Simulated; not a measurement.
# Screening of the on-site repulsion U and Hund's J on chromium in CrClO: an estimate by hand

I want U and J for a lattice model of the Cr d electrons in CrClO, a layered magnetic insulator. A constrained-RPA run supplies both. Before I use them I want to see whether the reduction of the bare repulsion makes sense, and why J should escape most of it.

## What is being screened

The run defines the interaction as

U = ⟨φφ|ε_r⁻¹v|φφ⟩

where v is the bare Coulomb interaction. The constrained dielectric function ε_r leaves out transitions inside the target d bands, because the lattice model will treat those itself and they must not be counted twice.

For the orbital density I take a Gaussian, ρ(r) ∝ exp(−r²/2σ²). This drops the angular shape of the d orbitals, which matters little for the repulsion of a whole charge with itself. Its form factor obeys |f(q)|² = exp(−σ²q²). In the Coulomb integral the 1/q² of the interaction cancels the q² of the volume element, so that, with e² short for e²/4πε₀,

V₀ = (2e²/π) ∫ |f(q)|² dq = e²/(√π σ)

If the medium is taken as homogeneous, screening only adds a factor under the integral:

U = (2e²/π) ∫ |f(q)|² ε_r⁻¹(q) dq

| quantity | symbol | value | unit | origin |
| --- | --- | --- | --- | --- |
| volume of the cell | V | 98.09 | Å³ | from the cell |
| valence electrons in the cell: 2 Cr × 6 + 2 Cl × 7 + 2 O × 6 | N | 38 | – | counted from the periodic table |
| bare on-site repulsion, mean over the orbitals of the metal shell | V_0 | 17.36 | eV | computed [1] |
| bare Hund exchange | J_0 | 0.568 | eV | computed [1] |
| long-wave limit of the constrained inverse dielectric function | ε_r^-1(0) | 0.256 | – | computed [1] |

[1] Computed: unnamed code, constrained RPA on LDA, plane waves, PAW.

Constants: ħ^2/2m_0 = 3.81 eV Å²; e^2/4πε_0 = 14.4 eV Å; a_B = 0.52918 Å.

The starting structures of one or more of the runs came from the Materials Project.

## First estimate: simple division

If every wavelength were screened like the longest one, I would have

ε_r(0) = 1/0.256 = 3.91

U⁽⁰⁾ = V₀ ε_r⁻¹(0) = 17.36 eV × 0.256 = 4.44 eV

## Second estimate: screening that fades at short wavelength

The bare repulsion fixes the width of the orbital:

σ = e²/(√π V₀) = 14.4 eV Å/(√π × 17.36 eV) = 0.4680 Å

So compact a charge contains short wavelengths, to which the electrons respond poorly. I describe this with an interpolation:

ε(q) = 1 + [1/(ε_r(0) − 1) + q²/q_TF² + (ħ²q²/2m₀)²/(ħω_p)²]⁻¹

The first term gives the correct long-wave limit, the second is Thomas–Fermi screening, and the third is the response of nearly free electrons at large q. The last two need the density of valence electrons:

n = N/V = 38/98.09 Å³ = 0.3874 Å⁻³

ħω_p = √(8πn × e² × ħ²/2m₀) = √(8π × 0.3874 × 14.4 × 3.81) eV = 23.11 eV

q_TF = √[4(3π²n)^(1/3)/(πa_B)] = √[4 × 11.47^(1/3)/1.662] Å⁻¹ = 2.329 Å⁻¹

I evaluate both factors of the integrand at the centres of intervals of 0.5 Å⁻¹ and stop where the Gaussian has died away.

form factor and single-pole inverse dielectric function at the centres of intervals of 0.5 1/Å (from the two formulas):

| q (1/Å) | exp(−σ²q²) | 1/ε(q) | product |
| --- | --- | --- | --- |
| 0.25 | 0.986 | 0.262 | 0.258 |
| 0.75 | 0.884 | 0.313 | 0.277 |
| 1.25 | 0.710 | 0.411 | 0.292 |
| 1.75 | 0.511 | 0.538 | 0.275 |
| 2.25 | 0.330 | 0.664 | 0.219 |
| 2.75 | 0.191 | 0.767 | 0.146 |
| 3.25 | 0.0989 | 0.842 | 0.0833 |
| 3.75 | 0.0460 | 0.893 | 0.0410 |
| 4.25 | 0.0191 | 0.926 | 0.0177 |
| 4.75 | 0.00714 | 0.948 | 0.00677 |
| 5.25 | 0.00239 | 0.963 | 0.00230 |

The products add up to 1.62, and therefore

U⁽¹⁾ = (2 × 14.4 eV Å/π) × 1.62 × 0.5 Å⁻¹ = 7.43 eV

## Hund's exchange

J is the self-interaction of the product of two different d orbitals. They are orthogonal, so this density has no net charge and its form factor vanishes at q = 0, just where screening is strongest.

If the density keeps the same Gaussian width, a multipole of order l has |f|² ∝ q²ˡ exp(−σ²q²). Setting the derivative to zero puts the peak at q = √l/σ. The unit of the scale is

q_J = 1/σ = 1/0.4680 Å = 2.14 Å⁻¹

Products of d orbitals contain l = 2 and l = 4, with peaks at √2 q_J and 2q_J. I take 2q_J as a rough stand-in for both, knowing that it is the end with less screening. The bracket in ε(q) then has the parts

1/(3.91 − 1) + (2 × 2.14/2.329)² = 3.721

[3.81 × (2 × 2.14)²/23.11]² = 9.121

J⁽¹⁾ = 0.568 eV/[1 + 1/(3.721 + 9.121)] = 0.53 eV

## Against the full calculation

The references are the screened values of the same constrained-RPA run that gave V₀, J₀ and ε_r⁻¹(0). I am therefore testing only how the screening acts on the orbital, not the inputs.

| quantity | this estimate | held against | unit | estimate less reference |
| --- | --- | --- | --- | --- |
| simple division, against the constrained-RPA U | 4.44 | 4.13 (a) | eV | +0.31 (+7.5 %) |
| homogeneous model, against the same | 7.43 | 4.13 (a) | eV | +3.30 (+80 %) |
| J, against the constrained-RPA J | 0.53 | 0.44 (a) | eV | +0.0900 (+20 %) |

(a) Full calculation, as in [1].

The run reduces U to about 0.24 of its bare value, and J only to 0.77. The reduction of U is thus of the size that the long-wave constant suggests, although the homogeneous model does not reproduce it. J is reduced much less because its density has no net charge and so avoids the long wavelengths, where screening is strongest.

The simple division comes close through cancelling errors. It ignores the fading of screening at short wavelength, which in the model raises U by 2.99 eV. It also ignores whatever brings the model's value down by 3.30 eV to the reference.

At least part of that second effect must come from the inhomogeneity of the crystal: in a homogeneous medium whose ε_r⁻¹(q) rises from 0.256, no orbital can have a ratio below 0.256, yet the run's ratio is lower. The rest may lie partly in my interpolation for ε(q). The likely source of the extra screening on the site is the set of transitions between anion p states and the metal's own d states, which place screening charge on the site itself. The cell average dilutes this, the more so because it includes the gaps between the layers. My electron count is also rough: it includes the d electrons, whose mutual transitions are excluded, and it omits shallow core electrons that the full calculation treats explicitly. These two errors act in opposite directions.

For J, part of the miss comes from my choice of wavenumber. At √2 q_J, about 3 Å⁻¹, the table gives an inverse dielectric function near 0.8, hence a J of roughly 0.45 eV. The l = 4 part, which is screened less, would raise this, so the model would still end above the reference.

The computed values hold for this choice of orbitals and energy window and for a calculation constrained to be non-magnetic. They are also static: above the plasmon energy U climbs back towards V₀.

## What limits the numbers

For U the limiting input is ε_r⁻¹(0). The simple division is proportional to it, and an LDA dielectric constant may well be wrong by a tenth, which means about 0.4 eV in U. The reference shares that error, so the comparison cannot reveal it. U⁽¹⁾ responds less than proportionally, since ε_r(0) enters only one of the three terms; a better constant would not rescue the homogeneous model.

For J the limiting input is the wavenumber. J is proportional to J₀, but where the third term dominates, ε − 1 falls roughly as q⁻⁴, so the step from 2q_J down to √2 q_J more than doubles the small reduction.

Run time: 16 min on 4 threads of Arm Neoverse V1, shared host (SCF and constrained RPA, LDA, CrClO, 6 atoms, k-mesh 12×8×4, cutoff 420 eV, screening k-mesh 6×4×2).
